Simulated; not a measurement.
**SiC (P6_3mc): Cr_Si, q = −1**

Aim: the structure, spin and electronic states of Cr_Si in SiC (P6_3mc) with charge −1. The model is a cell of 108 host atoms with 1 Si taken out and 1 Cr put in.

Calculated with an electronic-structure code; plane-wave PAW DFT, r2SCAN; relaxation and single points of a defect supercell at fixed charge in a uniform background.

**1. Starting point**

The cell holds 108 atoms: 53 Si, 54 C and 1 Cr. Cell: a = 9.236 Å, b = 9.236 Å, c = 15.108 Å, α = 90.0°, β = 90.0°, γ = 120.0°. It derives from SiC (space group P6_3mc). Nearest the centre at fractional (0.667, 0.667, 0.500): Cr101 at 0.00 Å, C71 at 1.89 Å, C107 at 1.89 Å, C59 at 1.89 Å, C104 at 1.89 Å, Si77 at 3.08 Å, Si53 at 3.08 Å, Si5 at 3.08 Å. The cell carries charge −1.

Known beforehand: the electronic dielectric constant, (7.09, 7.09, 7.35), and the static one, (10.43, 10.43, 10.95), computed on the host (DFPT, PBEsol, on the r2SCAN cell), and a cell off the functional's own equilibrium shifts the ionic part.

The cell's shortest repeat is 9.2 Å.

The total moment is held at 1 μB.

**2. Relaxing the atoms, r2SCAN**

Each atom starts 0.05 Å or so off its site in a random direction: a symmetric start keeps its symmetry, and would miss off-centre moves and Jahn–Teller distortions. Forces are taken at one point at (¼, ¼, ¼). The cell holds 1 electron more than the neutral one, with a uniform background that keeps it neutral on the whole. The electron count is odd, so at least one spin is unpaired; this run locks the moment at 1 μB.

qm1_M1.relax/input.yaml reads:

```yaml
crystal:
  lattice:
    - [3.07866498, 0.0, 0.0]
    - [-1.53933249, 2.66620208, 0.0]
    - [0.0, 0.0, 15.1078644]
  atoms:
    - { symbol: Si, position: [0.33333333, 0.66666667, 0.8329854] }
    - { symbol: Si, position: [0.66666667, 0.33333333, 0.3329854] }
    - { symbol: Si, position: [0.66666667, 0.33333333, 0.66650102] }
    - { symbol: Si, position: [0.33333333, 0.66666667, 0.16650102] }
    - { symbol: Si, position: [0.0, 0.0, 0.49972248] }
    - { symbol: Si, position: [0.0, 0.0, 0.99972248] }
    - { symbol: C, position: [0.0, 0.0, 0.87436694] }
    - { symbol: C, position: [0.0, 0.0, 0.37436694] }
    - { symbol: C, position: [0.33333333, 0.66666667, 0.70799668] }
    - { symbol: C, position: [0.66666667, 0.33333333, 0.20799668] }
    - { symbol: C, position: [0.66666667, 0.33333333, 0.54152848] }
    - { symbol: C, position: [0.33333333, 0.66666667, 0.04152848] }
  supercell: [3, 3, 1]
  defects: [{ substitution: { at: 100, symbol: Cr } }]
total_charge: -1
basis:
  ecutwfc: 500
  xc_grid: 2
hamiltonian:
  xc: r2scan
  pseudopotentials: { kind: paw, paw: { folder: soft_1 } }
kpoints:
  mp_grid: { grid: [1, 1, 1], shift: [0.25, 0.25, 0.25] }
magnetization:
  spin_polarized: true
  initial_magnetization: 1
  spin_locking: { lock_magnetization: hard }
scf:
  occupations: { method: fixed }
  max_iter: 60
output:
  forces: true
  charged_corrections:
    epsilon: [7.09, 7.09, 7.35]
    static_epsilon: [10.43, 10.43, 10.95]
relax:
  f_tol: 0.02
  max_steps: 80
  random_displacement: { amplitude: 0.05, seed: 210 }
checkpoint:
  write: "../qm1_M1.relax.run"
  compress: false
  write_wavefunctions: true
  write_every: 100000
```

Run with:

```
> dft run input.yaml --threads 4 --pin off --max-ram 15073MiB --backend cpu --events-out ev --progress --plain --runs-dir out
```

Numbers of over 12 decimals in the logs are rounded to 6 here.

Output:

```text
[... repeated set-up lines and file paths are left out, and long positions are rounded to six places ...]
Warning: This run holds its total moment fixed (magnetization.spin_locking.lock_magnetization: hard) and mixes its density by anderson or broyden (scf.mixing.algorithm, typed or taken by auto). [...]
Engine: dft, aarch64-unknown-linux-gnu
Pseudopotentials: kind: paw
Pseudopotential: Si, paw, valence charge 4, recommended cutoff 500 eV (meta_gga), soft_1/Si.paw
Pseudopotential: C, paw, valence charge 4, recommended cutoff 500 eV (meta_gga), soft_1/C.paw
Pseudopotential: Cr, paw, valence charge 14, recommended cutoff 500 eV (meta_gga), soft_1/Cr.paw
Functional definition: r2SCAN
  parameter k0 = 0.174
  parameter k1 = 0.065
  parameter a1 = 4.9479
  exchange = r2scan_x(k0 = k0, k1 = k1, a1 = a1)
  correlation = r2scan_c
Crystal: 108 atoms, lattice volume = 1116.095 Å³
Basis set: ecut = 500 eV, 28399 PW (Γ), exchange–correlation on 144×144×240 points (8 copies of the dense FFT grid, shifted against one another)
Bands: 330, of which v1, the nominal top of the filled ones, is band 222 counted from 1 (221 counted from 0)
Symmetry: 1 space group operations
k-points: 1
Non-local potential: Si, projectors of the file, l = 0: 2, l = 1: 2, l = 2: 1
Non-local potential: C, projectors of the file, l = 0: 2, l = 1: 2, l = 2: 1
Non-local potential: Cr, projectors of the file, l = 0: 3, l = 1: 2, l = 2: 3, l = 3: 1
PAW form: soft (Blöchl's): semilocal exchange-correlation on the pseudo side does not see the compensation charge
PAW frozen core: Si, regenerated for the run's functional (the file was generated under x = pbe(κ = 0.804, μ = 0.219515), c = pbe(β = 0.066725))
PAW frozen core: C, regenerated for the run's functional (the file was generated under x = pbe(κ = 0.804, μ = 0.219515), c = pbe(β = 0.066725))
PAW frozen core: Cr, regenerated for the run's functional (the file was generated under x = pbe(κ = 0.804, μ = 0.219515), c = pbe(β = 0.066725))
PAW one-centre angular grid: Si, 302 points (default); XC on 160 Gauss nodes
PAW one-centre angular grid: C, 302 points (default); XC on 219 of its mesh's 2255 points in the sphere
PAW one-centre angular grid: Cr, 590 points (default); XC on 160 Gauss nodes
Initial density: superposition of atomic densities (chi_scale 0.1, normalization cell, long waves kept (reshape's long-wave potential 0.41 eV rms))
Starting moments: Σ|m| = 1 μB on 108 of 108 sites
Initial wavefunctions: pseudopotential atomic-orbital guess
Functional: x = r2scan, c = r2scan; τ floored in thin density (d = 2e-4 eV/Å³)
SCF iter   1: F=—  HF=-50934.110811 eV  |F-HF|=—  |Δ(HF+E_count)|=         —  Δρ=7.29e-2 (↑7.20e-2 ↓7.29e-2)  dr2=2.93e2  dr2_τ=7.53e0  dr2_m=7.23e-1  M=1.000 μB ∫|m|=1.028 μB  β_m=1.20  ethr=3.10e-3  ⟨swp⟩=5.0  Hψ=2250  notcnv=0  defer=210
preconditioner: auto → Resta (q_TF=auto, 2.339 Å⁻¹)  ε∞=3.9  [insulator: Δε(μ)=0.083 eV  Ē_g=13.534 eV  n_scr=244 (ndim 8)  ℏωp=23.2 eV  f_vac=0.000  ε∞_Penn≈3.9]
spin=Collinear: Resta preconditioning applied to the charge; magnetization (m = ρ↑ − ρ↓) channel mixes plain (no charge-response kernel on spin).
SCF iter   2: F=—  HF=-50877.316306 eV  |F-HF|=—  |Δ(HF+E_count)|=    5.68e1  Δρ=4.20e-2 (↑4.19e-2 ↓4.20e-2)  dr2=9.73e1  dr2_τ=3.99e-1  dr2_m=5.90e-3  M=1.000 μB ∫|m|=1.118 μB  β_m=1.20  ethr=3.10e-3  ⟨swp⟩=3.0  Hψ=1142  notcnv=0  defer=211  κ⁻¹=1.0e0(r=1)
SCF iter   3: F=—  HF=-50860.135639 eV  |F-HF|=—  |Δ(HF+E_count)|=    1.72e1  Δρ=2.30e-2 (↑1.70e-2 ↓2.30e-2)  dr2=1.68e1  dr2_τ=8.98e-2  dr2_m=2.95e-1  M=1.000 μB ∫|m|=2.170 μB  β_m=1.20  ethr=3.10e-3  ⟨swp⟩=3.0  Hψ=1360  notcnv=0  defer=212  κ⁻¹=1.5e-1(r=2)
SCF iter   4: F=—  HF=-50860.656535 eV  |F-HF|=—  |Δ(HF+E_count)|=   5.21e-1  Δρ=1.66e-2 (↑1.45e-2 ↓1.66e-2)  dr2=9.79e0  dr2_τ=5.10e-2  dr2_m=5.76e-2  M=1.000 μB ∫|m|=1.416 μB  β_m=1.20  ethr=3.10e-3  ⟨swp⟩=3.0  Hψ=1138  notcnv=0  defer=207  κ⁻¹=4.6e-2(r=3)
SCF iter   5: F=—  HF=-50860.808357 eV  |F-HF|=—  |Δ(HF+E_count)|=   1.52e-1  Δρ=1.13e-2 (↑9.16e-3 ↓1.13e-2)  dr2=2.56e0  dr2_τ=1.84e-2  dr2_m=1.63e-1  M=1.000 μB ∫|m|=2.467 μB  β_m=1.20  ethr=2.21e-3  ⟨swp⟩=2.5  Hψ=697  notcnv=0  defer=206  κ⁻¹=3.6e-3(r=4)
SCF iter   6: F=—  HF=-50861.016129 eV  |F-HF|=—  |Δ(HF+E_count)|=   2.08e-1  Δρ=5.73e-3 (↑5.73e-3 ↓3.58e-3)  dr2=2.10e-1  dr2_τ=5.76e-3  dr2_m=1.66e-1  M=1.000 μB ∫|m|=2.899 μB  β_m=1.20  ethr=5.77e-4  ⟨swp⟩=2.5  Hψ=1025  notcnv=0  defer=211  κ⁻¹=2.2e-3(r=5)
SCF iter   7: F=—  HF=-50861.402717 eV  |F-HF|=—  |Δ(HF+E_count)|=   3.87e-1  Δρ=2.45e-3 (↑2.45e-3 ↓1.71e-3)  dr2=4.35e-2  dr2_τ=1.53e-3  dr2_m=2.78e-2  M=1.000 μB ∫|m|=2.861 μB  β_m=1.20  ethr=4.73e-5  ⟨swp⟩=3.0  Hψ=1020  notcnv=0  defer=213  κ⁻¹=2.2e-4(r=6)
SCF iter   8: F=—  HF=-50861.536500 eV  |F-HF|=—  |Δ(HF+E_count)|=   1.34e-1  Δρ=8.78e-4 (↑8.37e-4 ↓8.78e-4)  dr2=1.32e-2  dr2_τ=1.43e-4  dr2_m=1.50e-3  M=1.000 μB ∫|m|=2.811 μB  β_m=1.20  ethr=9.83e-6  ⟨swp⟩=3.5  Hψ=912  notcnv=0  defer=213  κ⁻¹=2.5e-5(r=7)
SCF iter   9: F=—  HF=-50861.550004 eV  |F-HF|=—  |Δ(HF+E_count)|=   1.35e-2  Δρ=3.64e-4 (↑3.48e-4 ↓3.64e-4)  dr2=3.92e-3  dr2_τ=2.61e-5  dr2_m=2.23e-5  M=1.000 μB ∫|m|=2.853 μB  β_m=1.20  ethr=2.97e-6  ⟨swp⟩=3.0  Hψ=1017  notcnv=0  defer=213  κ⁻¹=8.2e-6(r=8)
SCF iter  10: F=—  HF=-50861.554480 eV  |F-HF|=—  |Δ(HF+E_count)|=   4.48e-3  Δρ=1.86e-4 (↑1.86e-4 ↓1.37e-4)  dr2=1.06e-3  dr2_τ=1.19e-5  dr2_m=4.85e-5  M=1.000 μB ∫|m|=2.873 μB  β_m=1.20  ethr=8.85e-7  ⟨swp⟩=2.5  Hψ=908  notcnv=0  defer=213  κ⁻¹=2.8e-6(r=8)
SCF iter  11: F=—  HF=-50861.555856 eV  |F-HF|=—  |Δ(HF+E_count)|=   1.38e-3  Δρ=6.01e-5 (↑6.01e-5 ↓5.36e-5)  dr2=7.28e-5  dr2_τ=1.34e-6  dr2_m=9.52e-6  M=1.000 μB ∫|m|=2.877 μB  β_m=1.20  ethr=2.39e-7  ⟨swp⟩=3.0  Hψ=909  notcnv=0  defer=213  κ⁻¹=1.2e-6(r=8)
SCF iter  12: F=—  HF=-50861.555999 eV  |F-HF|=—  |Δ(HF+E_count)|=   1.43e-4  Δρ=3.55e-5 (↑3.21e-5 ↓3.55e-5)  dr2=2.53e-5  dr2_τ=3.28e-7  dr2_m=1.18e-6  M=1.000 μB ∫|m|=2.880 μB  β_m=1.20  ethr=1.64e-8  ⟨swp⟩=2.5  Hψ=1004  notcnv=0  defer=213  κ⁻¹=1.2e-6(r=8)
SCF iter  13: F=—  HF=-50861.556064 eV  |F-HF|=—  |Δ(HF+E_count)|=   6.44e-5  Δρ=2.11e-5 (↑1.76e-5 ↓2.11e-5)  dr2=8.54e-6  dr2_τ=9.67e-8  dr2_m=3.80e-7  M=1.000 μB ∫|m|=2.881 μB  β_m=1.20  ethr=2.26e-9  ⟨swp⟩=5.0  Hψ=1641  notcnv=0  κ⁻¹=1.2e-6(r=8)
SCF iter  14: F=-50861.556100 eV  HF=-50861.556095 eV  |F-HF|=5.39e-6  |Δ(HF+E_count)|=   3.08e-5  Δρ=1.16e-5 (↑8.75e-6 ↓1.16e-5)  dr2=2.83e-6  dr2_τ=2.45e-8  dr2_m=1.30e-7  M=1.000 μB ∫|m|=2.883 μB  ethr=1.93e-9  ⟨swp⟩=4.5  Hψ=1558  notcnv=0
SCF 1 converged in 14 iterations: F = -50861.556100 eV  dr2 = 2.83e-6
[...]
SCF iter   2: F=—  HF=-50865.228357 eV  |F-HF|=—  |Δ(HF+E_count)|=   4.31e-4  Δρ=3.02e-5 (↑2.92e-5 ↓3.02e-5)  dr2=4.03e-5  dr2_τ=8.84e-8  dr2_m=1.84e-7  M=1.000 μB ∫|m|=2.734 μB  β_m=1.20  ethr=1.77e-8  ⟨swp⟩=2.0  Hψ=1119  notcnv=0  defer=200  κ⁻¹=1.0e0(r=1)
SCF iter   3: F=—  HF=-50865.228352 eV  |F-HF|=—  |Δ(HF+E_count)|=   5.43e-6  Δρ=1.99e-5 (↑1.94e-5 ↓1.99e-5)  dr2=1.79e-5  dr2_τ=3.99e-8  dr2_m=4.33e-8  M=1.000 μB ∫|m|=2.734 μB  β_m=1.20  ethr=9.10e-9  ⟨swp⟩=2.0  Hψ=463  notcnv=0  defer=200  κ⁻¹=1.9e-1(r=2)
SCF iter   4: F=—  HF=-50865.228349 eV  |F-HF|=—  |Δ(HF+E_count)|=   2.31e-6  Δρ=7.43e-6 (↑7.43e-6 ↓7.14e-6)  dr2=2.59e-6  dr2_τ=1.48e-8  dr2_m=9.85e-9  M=1.000 μB ∫|m|=2.734 μB  β_m=1.20  ethr=4.04e-9  ⟨swp⟩=2.0  Hψ=903  notcnv=0  defer=200  κ⁻¹=8.3e-2(r=3)
SCF iter   5: F=—  HF=-50865.228350 eV  |F-HF|=—  |Δ(HF+E_count)|=   2.59e-7  Δρ=4.12e-6 (↑4.09e-6 ↓4.12e-6)  dr2=7.16e-7  dr2_τ=3.23e-9  dr2_m=3.30e-9  M=1.000 μB ∫|m|=2.734 μB  β_m=1.20  ethr=5.84e-10  ⟨swp⟩=2.0  Hψ=903  notcnv=0  defer=200  κ⁻¹=5.4e-3(r=4)
SCF iter   6: F=—  HF=-50865.228350 eV  |F-HF|=—  |Δ(HF+E_count)|=   2.19e-7  Δρ=2.25e-6 (↑1.96e-6 ↓2.25e-6)  dr2=1.37e-7  dr2_τ=8.12e-10  dr2_m=4.81e-9  M=1.000 μB ∫|m|=2.734 μB  β_m=1.20  ethr=1.62e-10  ⟨swp⟩=2.0  Hψ=903  notcnv=0  defer=200  κ⁻¹=1.7e-3(r=5)
SCF iter   7: F=-50865.228350 eV  HF=-50865.228350 eV  |F-HF|=1.77e-8  |Δ(HF+E_count)|=   7.45e-8  Δρ=1.34e-6 (↑1.02e-6 ↓1.34e-6)  dr2=4.98e-8  dr2_τ=2.69e-10  dr2_m=1.13e-9  M=1.000 μB ∫|m|=2.734 μB  ethr=2.26e-11  ⟨swp⟩=4.0  Hψ=1556  notcnv=0
SCF 6 converged in 7 iterations: F = -50865.228350 eV  dr2 = 4.98e-8
relax step   6: F+E_penalty+E_count = -50865.22834986 eV  Δ(F+E_penalty+E_count) = -1.071e-4 eV  max|allowed force component| = 6.982e-3 eV/Å  Δτ_max = 0.0009 Å  (7 SCF iters, accepted)
NSCF: frozen V_eff on 1 k-points
the band table was solved once a step of the walk had ended and its energy, with any forces and stress, was formed, with the checks that follow a solve (3504 applications of the Hamiltonian). They found nothing against the state; [...]
iter 1 solved again at ethr=1.13e-11 eV; its pass at ethr=3.10e-3 eV (dr2=5.00e-8 eV) is discarded
SCF iter   1: F=—  HF=-50865.228350 eV  |F-HF|=—  |Δ(HF+E_count)|=         —  Δρ=1.34e-6 (↑1.02e-6 ↓1.34e-6)  dr2=5.00e-8  dr2_τ=2.68e-10  dr2_m=1.13e-9  M=1.000 μB ∫|m|=2.734 μB  β_m=1.20  ethr=1.13e-11  ⟨swp⟩=1.0  Hψ=1834  notcnv=0
SCF iter   2: F=-50865.228350 eV  HF=-50865.228350 eV  |F-HF|=1.57e-8  |Δ(HF+E_count)|=   1.34e-8  Δρ=1.10e-6 (↑8.34e-7 ↓1.10e-6)  dr2=3.46e-8  dr2_τ=1.57e-10  dr2_m=5.06e-10  M=1.000 μB ∫|m|=2.734 μB  ethr=1.13e-11  ⟨swp⟩=3.0  Hψ=1548  notcnv=0
SCF 7 converged in 2 iterations: F = -50865.228350 eV  dr2 = 3.46e-8
NSCF: frozen V_eff on 1 k-points
the band table was solved once a step of the walk had ended and its energy, with any forces and stress, was formed, with the checks that follow a solve (2126 applications of the Hamiltonian). They found nothing against the state; [...]
SCF converged after 2 iterations
Stability not checked: this state was not tested for a lower state beside it, because the mixer in use, unlike msr1, does not test its closes by its own steps (another_mixer; see scf.mixing.algorithm and scf.lower_state_search)
Magnetization: 1.0000 μB (222.0000 up, 221.0000 down)
Absolute magnetization: 2.7526 μB (∫|ρ↑−ρ↓|, with the PAW one-centre terms)
Spin contamination: 1.0212 ħ² per cell (⟨S²⟩ above its minimum at these occupations)
Per-site moments (μB) at R_I (Å): [(-0.000513062, 0.776675), (-0.000364649, 0.775807), (-0.00121901, 0.776507), [... 105 left out ...]
Free energy (F): -50865.228350 eV
Harris-Foulkes:  -50865.228350 eV  (|F-HF|=1.57e-8)
Internal energy: -50865.228350 eV  (E = F + TS)
E sigma→0 (E₀):  -50865.228350 eV
Fermi energy:    11.795773 (↑ 9.954486, ↓ 11.826471) eV
--- Per-component energies (eV) ---
  E_band       = 1106.465536
  E_kinetic    = 7488.419392
  E_local      = -7606.769762  (includes V_loc(G=0)·N_el)
  E_nonlocal   = 2408.799540
  E_hartree    = 2894.014440
  E_xc         = -5546.825633
  E_vxc        = -6489.076926  (∫ρ·V_xc dr)
  E_paw        = -34187.737199  (= ΣΔE_a)
  E_vpaw       = -788.788286  (= ΣTr[D̂ρ^β])
  E_aug_tail   = 0.001103  (compensation charges beyond the density's cutoff)
  E_vtau       = 305.852071  (kinetic-family band-sum trace: ∫τ·v_τ [+ j·A + Jᵃ·Aᵃ] dr)
  E_ewald      = -16309.469160
  E_core_change = -5.661071  (= ΣΔE_core)
  E_smearing   = -0.000000  (= −TS)
  E_closure    = 0.000000  (closes the sum)
  E_deformation_potential = -18.150438  (in the stress; not in F)
  Σ components = -50865.228350   (vs F -50865.228350, Δ=0.00e0)
--- Forces (eV/Å), atoms counted from 1 ---
  atom   1  Si     0.00045622    -0.00050352    -0.00051165
  atom   2  Si    -0.00196745     0.00086008    -0.00048746
  [... 2 atoms left out ...]
  atom   5  Si     0.00046551     0.00033672    -0.00294085
  [... 23 atoms left out ...]
  atom  29  Si     0.00063784     0.00054450    -0.00050492
  [... 23 atoms left out ...]
  atom  53  Si    -0.00087145    -0.00007852    -0.00153228
  [... 5 atoms left out ...]
  atom  59  C      0.00035177    -0.00170284     0.00092072
  [... 5 atoms left out ...]
  atom  65  Si     0.00023763     0.00108450    -0.00173305
  [... 5 atoms left out ...]
  atom  71  C     -0.00094400    -0.00247526    -0.00007001
  [... 5 atoms left out ...]
  atom  77  Si    -0.00128788     0.00078123    -0.00363838
  [... 23 atoms left out ...]
  atom 101  Cr     0.00006326     0.00158523     0.00640389
  [... 2 atoms left out ...]
  atom 104  C      0.00063374     0.00034412    -0.00483485
  [... 2 atoms left out ...]
  atom 107  C      0.00214753    -0.00112371    -0.00198089
  [... 1 atom left out ...]
  max |Σ_I F_I| component: 6.90e-2 eV/Å
--- Charged-cell corrections in eV (Makov–Payne, q = -1.000 e, ε = [10.430, 10.430, 10.950]) ---
  F (periodic)     = -50865.228350  (uncorrected; the corrections below are reported, never added to it)
  E_corr1          = +0.166523  (monopole, q²α_M/2ε̄L, of the cell on which ε is isotropic)
  F Makov-Payne    = -50865.061827  (F + E_corr1; no measured alignment; for a localised charge, not one spread in a band: unchecked)
  no potential alignment in this run, which stands beside a crystal: run the host's input off dft write-host-input, and read the two finished runs by dft place-levels (neither reads a slab, a wire or a sheet, whose cell leaves a vacuum)
--- Band table (eV) ---
  k-point 0 ↑: bands = ["-64.3967", "-34.8669", "-34.6014", "-34.4101", [... 322 left out ...] "18.1333", "18.1707", "18.1910", "18.2252"]
  k-point 0 ↓: bands = ["-62.2790", "-32.5465", "-32.5163", "-32.4221", [... 322 left out ...] "18.1312", "18.1605", "18.1874", "18.2219"]
--- Relaxed structure (6 steps of the walk, 6 accepted, 0 SCFs on fresh bases) ---
  F+E_penalty+E_count = -50865.22834986 eV   max|allowed force component| = 6.982e-3 eV/Å
  atoms:
    - { symbol: Si, position: [0.111294, 0.220974, 0.832391] }
    - { symbol: Si, position: [0.221478, 0.111355, 0.332822] }
    [... 2 atoms left out ...]
    - { symbol: Si, position: [0.000520, 0.000159, 0.500092] }
    [... 23 atoms left out ...]
    - { symbol: Si, position: [-0.001282, 0.667439, 0.499405] }
    [... 23 atoms left out ...]
    - { symbol: Si, position: [0.333170, 0.332236, 0.499675] }
    [... 5 atoms left out ...]
    - { symbol: C, position: [0.550776, 0.435873, 0.542606] }
    [... 5 atoms left out ...]
    - { symbol: Si, position: [0.332436, 0.667282, 0.499623] }
    [... 5 atoms left out ...]
    - { symbol: C, position: [0.551122, 0.783220, 0.543830] }
    [... 5 atoms left out ...]
    - { symbol: Si, position: [0.666057, 0.001042, 0.499761] }
    [... 23 atoms left out ...]
    - { symbol: Cr, position: [0.664718, 0.667851, 0.501103] }
    [... 2 atoms left out ...]
    - { symbol: C, position: [0.665618, 0.666224, 0.369603] }
    [... 2 atoms left out ...]
    - { symbol: C, position: [0.896353, 0.782423, 0.543108] }
    [... 1 atom left out ...]
```

The job ended after 7.5 min (4 threads of Arm Neoverse V2, shared host; peak memory 5.4 GiB).

Step by step:

```tsv
step	energy less that of the first step (eV)	largest force component (eV/Å)
1	0.0000	2.3311
2	-2.7483	1.3295
3	-3.6639	0.1316
4	-3.6699	0.0923
5	-3.6721	0.0203
6	-3.6722	0.0070
```

The atoms that moved most (Å, from the sites as typed, ahead of the random displacement, the mean shift of all atoms taken out):

```tsv
atom	dx	dy	dz	length
C71	-0.066	0.047	0.038	0.089
C104	-0.007	0.000	-0.069	0.069
C107	0.048	0.040	0.027	0.068
C59	-0.004	-0.065	0.019	0.068
Cr101	-0.023	0.013	0.024	0.035
Si29	-0.015	0.010	-0.002	0.018
Si89	-0.014	0.007	-0.005	0.017
Si77	-0.010	0.012	0.003	0.016
```

The largest force component ends at 0.0070 eV/Å, within the tolerance of 0.02 eV/Å. The energy fell by 3.67 eV, counted from the randomly displaced start.

Neighbours of Cr101 at the end:

```tsv
atom	distance (Å)
C71	1.942
C107	1.958
C59	1.959
C104	1.987
Si63	3.047
Si51	3.057
Si99	3.060
Si65	3.066
Si77	3.071
Si53	3.081
Si5	3.085
Si29	3.087
Si89	3.088
Si62	3.090
Si98	3.107
Si50	3.111
```

(Continued in part 2 of 2.)

[Logs are printed without paths, hosts, clocks, repeated set-up lines and the standing remarks that a program may print on its own settings, such as how far it seeks lower states.]

[Hosts, paths, dates, database ids (printed as entryN), source tags and the programs' standing remarks are cut or masked in the printed files.]

[A defect's name tells the site on which it was built; relaxed atoms can leave that site.]

[For some hosts the program warned that the k-mesh of the response run may be too coarse for force constants and the static dielectric constant; such warnings are not shown here.]
